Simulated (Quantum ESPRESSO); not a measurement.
# Band extrema and thermoelectric coefficients of BP

Wanted: the gap, valleys, effective masses and constant-relaxation-time transport of BP.

Calculated with Quantum ESPRESSO 7.5; DFT LDA, scalar-relativistic, plane waves, GBRV ultrasoft pseudopotentials.

## Step 1: Starting point

It takes space group F-43m (No. 216, cubic). Conventional cell: a = 4.538 Å, b = 4.538 Å, c = 4.538 Å, α = 90.00°, β = 90.00°, γ = 90.00°. Nearest to B lie 4 P at 1.97 Å. P has 4 B at 1.97 Å nearest. Farther neighbours are not listed.

## Step 2: A first look on a coarse mesh

A cheap first run: it tells metal from semiconductor and sets the mesh and the occupations of what follows.

The input, probe.in:

```
 &control
    calculation='scf',
    prefix='x',
    outdir='./tmp',
    pseudo_dir='./pseudo',
    tprnfor=.true.,
    tstress=.true.,
    verbosity='high',
 /
 &system
    ibrav=0,
    nat=2,
    ntyp=2,
    ecutwfc=40.0,
    ecutrho=240.0,
    occupations='smearing',
    smearing='gaussian',
    degauss=0.01,
 /
 &electrons
    conv_thr=1.0d-07,
    mixing_beta=0.7,
    electron_maxstep=100,
 /
ATOMIC_SPECIES
 B      10.8100  B.upf
 P      30.9738  P.upf
CELL_PARAMETERS angstrom
     0.000000000    2.269000000    2.269000000
     2.269000000    0.000000000    2.269000000
     2.269000000    2.269000000    0.000000000
ATOMIC_POSITIONS crystal
 B      0.000000000   0.000000000   0.000000000
 P      0.250000000   0.250000000   0.250000000
K_POINTS automatic
 6 6 6 0 0 0
```

Command:

```console
> OMP_NUM_THREADS=1 mpirun -n 4 pw.x -nk 4 -in probe.in > probe.out
```

The log of the run:

```text
Program PWSCF v.7.5

     This program is part of the open-source Quantum ESPRESSO suite
     for quantum simulation of materials; please cite
         "P. Giannozzi et al., J. Phys.:Condens. Matter 21 395502 (2009);
         "P. Giannozzi et al., J. Phys.:Condens. Matter 29 465901 (2017);
         "P. Giannozzi et al., J. Chem. Phys. 152 154105 (2020);
     in publications or presentations arising from this work. More details at

     Message from routine setup:
     using ibrav=0 with symmetry is DISCOURAGED, use correct ibrav instead

     G-vector sticks info
     --------------------
     sticks:   dense  smooth     PW     G-vecs:    dense   smooth      PW
     Sum         595     409    127                 9841     5329     965

     Using Slab Decomposition

     bravais-lattice index     =            0
     lattice parameter (alat)  =       6.0638  a.u.
     unit-cell volume          =     157.6631 (a.u.)^3
     number of atoms/cell      =            2
     number of atomic types    =            2
     number of electrons       =         8.00
     number of Kohn-Sham states=            8
     kinetic-energy cutoff     =      40.0000  Ry
     charge density cutoff     =     240.0000  Ry
     scf convergence threshold =      1.0E-07
     mixing beta               =       0.7000
     number of iterations used =            8  plain     mixing
     Exchange-correlation=  SLA  PZ   NOGX NOGC
                           (   1   1   0   0   0   0   0)

     celldm(1)=   6.063849  celldm(2)=   0.000000  celldm(3)=   0.000000
     celldm(4)=   0.000000  celldm(5)=   0.000000  celldm(6)=   0.000000

     crystal axes: (cart. coord. in units of alat)
               a(1) = (   0.000000   0.707107   0.707107 )
               a(2) = (   0.707107   0.000000   0.707107 )
               a(3) = (   0.707107   0.707107   0.000000 )

     reciprocal axes: (cart. coord. in units 2 pi/alat)
               b(1) = ( -0.707107  0.707107  0.707107 )
               b(2) = (  0.707107 -0.707107  0.707107 )
               b(3) = (  0.707107  0.707107 -0.707107 )

     PseudoPot. # 1 for B  read from file:
     ./pseudo/B.upf
     Pseudo is Ultrasoft + core correction, Zval =  3.0
     Using radial grid of  781 points,  4 beta functions with:
                l(1) =   0
                l(2) =   0
                l(3) =   1
                l(4) =   1
     Q(r) pseudized with  8 coefficients,  rinner =    1.100   1.100   1.100

     PseudoPot. # 2 for P  read from file:
     ./pseudo/P.upf
     Pseudo is Ultrasoft + core correction, Zval =  5.0
     Using radial grid of  903 points,  6 beta functions with:
                l(1) =   0
                l(2) =   0
                l(3) =   1
                l(4) =   1
                l(5) =   2
                l(6) =   2
     Q(r) pseudized with  8 coefficients,  rinner =    1.300   1.300   1.300
                                                       1.300   1.300

     atomic species   valence    mass     pseudopotential
     B                 3.00    10.81000     B ( 1.00)
     P                 5.00    30.97380     P ( 1.00)

     24 Sym. Ops. (no inversion) found

                                    s                        frac. trans.

      isym =  1     identity

 cryst.   s( 1) = (     1          0          0      )
                  (     0          1          0      )
                  (     0          0          1      )

 cart.    s( 1) = (  1.0000000 -0.0000000  0.0000000 )
                  ( -0.0000000  1.0000000  0.0000000 )
                  ( -0.0000000  0.0000000  1.0000000 )

      isym =  2     180 deg rotation - cart. axis [0,0,1]

 cryst.   s( 2) = (     0          1         -1      )
                  (     1          0         -1      )
                  (     0          0         -1      )

 cart.    s( 2) = ( -1.0000000  0.0000000  0.0000000 )
                  (  0.0000000 -1.0000000  0.0000000 )
                  (  0.0000000 -0.0000000  1.0000000 )

      isym =  3     180 deg rotation - cart. axis [0,1,0]

 cryst.   s( 3) = (     0         -1          1      )
                  (     0         -1          0      )
                  (     1         -1          0      )

 cart.    s( 3) = ( -1.0000000 -0.0000000 -0.0000000 )
                  (  0.0000000  1.0000000 -0.0000000 )
                  (  0.0000000  0.0000000 -1.0000000 )

      isym =  4     180 deg rotation - cart. axis [1,0,0]

 cryst.   s( 4) = (    -1          0          0      )
                  (    -1          0          1      )
                  (    -1          1          0      )

 cart.    s( 4) = (  1.0000000  0.0000000 -0.0000000 )
                  ( -0.0000000 -1.0000000 -0.0000000 )
                  ( -0.0000000 -0.0000000 -1.0000000 )

      isym =  5     120 deg rotation - cart. axis [-1,-1,-1]

 cryst.   s( 5) = (     0          0          1      )
[...]
cart.    s( 5) = (  0.0000000  1.0000000 -0.0000000 )
[...]
isym =  6     120 deg rotation - cart. axis [-1,1,1]

 cryst.   s( 6) = (     1         -1          0      )
[...]
cart.    s( 6) = ( -0.0000000 -1.0000000 -0.0000000 )
[...]
isym =  7     120 deg rotation - cart. axis [1,1,-1]

 cryst.   s( 7) = (    -1          1          0      )
[...]
cart.    s( 7) = ( -0.0000000  1.0000000  0.0000000 )
[...]
isym =  8     120 deg rotation - cart. axis [1,-1,1]

 cryst.   s( 8) = (     0          0         -1      )
[...]
cart.    s( 8) = (  0.0000000 -1.0000000  0.0000000 )
[...]
isym =  9     120 deg rotation - cart. axis [1,1,1]

 cryst.   s( 9) = (     0          1          0      )
[...]
cart.    s( 9) = ( -0.0000000  0.0000000  1.0000000 )
[...]
isym = 10     120 deg rotation - cart. axis [-1,1,-1]

 cryst.   s(10) = (    -1          0          1      )
[...]
cart.    s(10) = (  0.0000000 -0.0000000  1.0000000 )
[...]
isym = 11     120 deg rotation - cart. axis [1,-1,-1]

 cryst.   s(11) = (     1          0         -1      )
[...]
cart.    s(11) = (  0.0000000  0.0000000 -1.0000000 )
[...]
isym = 12     120 deg rotation - cart. axis [-1,-1,1]

 cryst.   s(12) = (     0         -1          0      )
[...]
cart.    s(12) = ( -0.0000000 -0.0000000 -1.0000000 )
[...]
isym = 13     inv. 180 deg rotation - cart. axis [1,1,0]

[...]
occupation numbers
     1.0000   1.0000   1.0000   1.0000   0.0000   0.0000   0.0000   0.0000

          k = 0.1179 0.1179-0.1179 (   661 PWs)   bands (ev):

    -5.8858   6.1980   8.3570   8.3570  12.9976  13.2886  13.2886  17.6234

     occupation numbers
     1.0000   1.0000   1.0000   1.0000   0.0000   0.0000   0.0000   0.0000

          k = 0.2357 0.2357-0.2357 (   658 PWs)   bands (ev):

    -4.4688   2.3114   7.5577   7.5577  12.8916  13.8306  13.8306  18.9492

     occupation numbers
     1.0000   1.0000   1.0000   1.0000   0.0000   0.0000   0.0000   0.0000

          k =-0.3536-0.3536 0.3536 (   652 PWs)   bands (ev):

    -3.0526   0.0039   7.2700   7.2700  12.7833  13.6831  13.6831  18.9402

     occupation numbers
     1.0000   1.0000   1.0000   1.0000   0.0000   0.0000   0.0000   0.0000

          k = 0.2357 0.0000-0.0000 (   673 PWs)   bands (ev):

    -5.7191   7.1163   7.2900   7.2900  11.4076  14.8277  14.8277  15.8414

     occupation numbers
     1.0000   1.0000   1.0000   1.0000   0.0000   0.0000   0.0000   0.0000

          k = 0.3536 0.1179-0.1179 (   675 PWs)   bands (ev):

    -4.5967   3.7332   6.4950   6.5085  11.9035  15.1423  15.5856  15.8937

     occupation numbers
     1.0000   1.0000   1.0000   1.0000   0.0000   0.0000   0.0000   0.0000

          k =-0.2357-0.4714 0.4714 (   678 PWs)   bands (ev):

    -2.9056   0.7096   5.4531   6.4487  12.2461  15.3216  15.4101  17.8436

     occupation numbers
     1.0000   1.0000   1.0000   1.0000   0.0000   0.0000   0.0000   0.0000

          k =-0.1179-0.3536 0.3536 (   672 PWs)   bands (ev):

    -3.4570   1.5530   5.0009   7.1332  12.9066  14.7752  15.2572  18.7465

     occupation numbers
     1.0000   1.0000   1.0000   1.0000   0.0000   0.0000   0.0000   0.0000

          k = 0.0000-0.2357 0.2357 (   662 PWs)   bands (ev):

[...]
occupation numbers
[...]
k = 0.4714 0.0000-0.0000 (   680 PWs)   bands (ev):

[...]
occupation numbers
[...]
k =-0.1179-0.5893 0.5893 (   674 PWs)   bands (ev):

[...]
occupation numbers
[...]
k =-0.0000-0.4714 0.4714 (   680 PWs)   bands (ev):

[...]
occupation numbers
[...]
k =-0.7071 0.0000 0.0000 (   692 PWs)   bands (ev):

    -1.5565   0.5308   4.9101   4.9101  10.3173  10.5575  20.9677  20.9677

     occupation numbers
     1.0000   1.0000   1.0000   1.0000   0.0000   0.0000   0.0000   0.0000

          k =-0.2357-0.4714 0.7071 (   670 PWs)   bands (ev):

    -3.2491   2.5532   4.0115   5.7545  12.9587  14.4448  15.4571  18.4259

     occupation numbers
     1.0000   1.0000   1.0000   1.0000   0.0000   0.0000   0.0000   0.0000

          k =-0.1179-0.3536 0.5893 (   682 PWs)   bands (ev):

    -1.9481   0.9628   3.5255   5.0361  13.4364  14.6734  17.5142  18.0903

     occupation numbers
     1.0000   1.0000   1.0000   1.0000   0.0000   0.0000   0.0000   0.0000

          k =-0.7071 0.2357 0.0000 (   682 PWs)   bands (ev):

    -1.3521   0.9053   3.7085   3.8226  12.7927  13.3628  18.0653  18.6766

     occupation numbers
     1.0000   1.0000   1.0000   1.0000   0.0000   0.0000   0.0000   0.0000

     the Fermi energy is     9.6417 ev

!    total energy              =     -22.00833858 Ry
     estimated scf accuracy    <          5.8E-09 Ry
     smearing contrib. (-TS)   =      -0.00000000 Ry
     internal energy E=F+TS    =     -22.00833858 Ry

     The total energy is F=E-TS. E is the sum of the following terms:
     one-electron contribution =       6.69659575 Ry
     hartree contribution      =       1.26204259 Ry
     xc contribution           =      -8.98373737 Ry
     ewald contribution        =     -20.98323955 Ry

     convergence has been achieved in   6 iterations

     Forces acting on atoms (cartesian axes, Ry/au):

     atom    1 type  1   force =     0.00000000    0.00000000    0.00000000
     atom    2 type  2   force =     0.00000000   -0.00000000    0.00000000
     The non-local contrib.  to forces
     atom    1 type  1   force =    -0.00000000   -0.00000000   -0.00000000
     atom    2 type  2   force =     0.00000000    0.00000000   -0.00000000
     The ionic contribution  to forces
     atom    1 type  1   force =    -0.00000000    0.00000000    0.00000000
     atom    2 type  2   force =    -0.00000000    0.00000000   -0.00000000
     The local contribution  to forces
     atom    1 type  1   force =    -0.00000000   -0.00000000   -0.00000000
     atom    2 type  2   force =     0.00000000    0.00000000    0.00000000
     The core correction contribution to forces
     atom    1 type  1   force =    -0.00000000   -0.00000000   -0.00000000
     atom    2 type  2   force =    -0.00000000   -0.00000000   -0.00000000
     The Hubbard contrib.    to forces
     atom    1 type  1   force =     0.00000000    0.00000000    0.00000000
     atom    2 type  2   force =     0.00000000    0.00000000    0.00000000
     The SCF correction term to forces
     atom    1 type  1   force =    -0.00000000    0.00000000    0.00000000
     atom    2 type  2   force =     0.00000000   -0.00000000   -0.00000000

     Total force =     0.000000     Total SCF correction =     0.000000

     Computing stress (Cartesian axis) and pressure

          total   stress  (Ry/bohr**3)                   (kbar)     P=      -48.05
  -0.00032667   0.00000000  -0.00000000          -48.05        0.00       -0.00
   0.00000000  -0.00032667   0.00000000            0.00      -48.05        0.00
  -0.00000000   0.00000000  -0.00032667           -0.00        0.00      -48.05

     kinetic stress (kbar)   5532.61     -0.00     -0.00
                               -0.00   5532.61     -0.00
                               -0.00     -0.00   5532.61

     local   stress (kbar)   -876.60      0.00      0.00
                                0.00   -876.60      0.00
                                0.00      0.00   -876.60

     nonloc. stress (kbar)   3395.95     -0.00     -0.00
                                0.00   3395.95      0.00
                               -0.00      0.00   3395.95

     hartree stress (kbar)    392.51     -0.00     -0.00
                               -0.00    392.51     -0.00
                               -0.00     -0.00    392.51

     exc-cor stress (kbar)   1180.57      0.00      0.00
                                0.00   1180.57      0.00
                                0.00      0.00   1180.57

     corecor stress (kbar)  -3147.07      0.00      0.00
                                0.00  -3147.07     -0.00
                                0.00     -0.00  -3147.07

     ewald   stress (kbar)  -6526.03      0.00      0.00
                                0.00  -6526.03      0.00
                                0.00      0.00  -6526.03

     hubbard stress (kbar)      0.00      0.00      0.00
                                0.00      0.00      0.00
                                0.00      0.00      0.00

     DFT-D   stress (kbar)      0.00      0.00      0.00
[...]
XDM     stress (kbar)      0.00      0.00      0.00
[...]
dft-nl  stress (kbar)      0.00      0.00      0.00
                                0.00      0.00      0.00
                                0.00      0.00      0.00

     TS-vdW  stress (kbar)      0.00      0.00      0.00
                                0.00      0.00      0.00
                                0.00      0.00      0.00

     MDB     stress (kbar)      0.00      0.00      0.00
                                0.00      0.00      0.00
                                0.00      0.00      0.00

     3D-RISM stress (kbar)      0.00      0.00      0.00
                                0.00      0.00      0.00
                                0.00      0.00      0.00

     Writing all to output data dir ./tmp/x.save/ :
     XML data file, charge density, pseudopotentials, collected wavefunctions

   JOB DONE.
```

Elapsed: 1.2 s, on 4 MPI ranks of Arm Neoverse V2, shared host; peak memory 0.08 GiB.

A gap read on the k-mesh alone can miss the band edges.

Numbers from this step:

```
free energy                  : -299.4387 eV
energy per atom              : -149.7194 eV
volume per atom              : 11.68 Å³
pressure                     : -4.805 GPa
gap on the ground-state mesh : 1.298 eV
```

The cell starts stretched (-4.8 GPa), and the mesh shows a gap of 1.30 eV.

(Part 1 of 5 ends here.)

[Launcher and loader lines and one remark on files are left out of these logs.]

[Logs are printed without paths, hosts, clocks, repeated set-up lines and the standing remarks that a program may print on its own settings, such as how far it seeks lower states.]

[Hosts, paths, dates, database ids (printed as entryN), source tags and the programs' standing remarks are cut or masked in the printed files.]
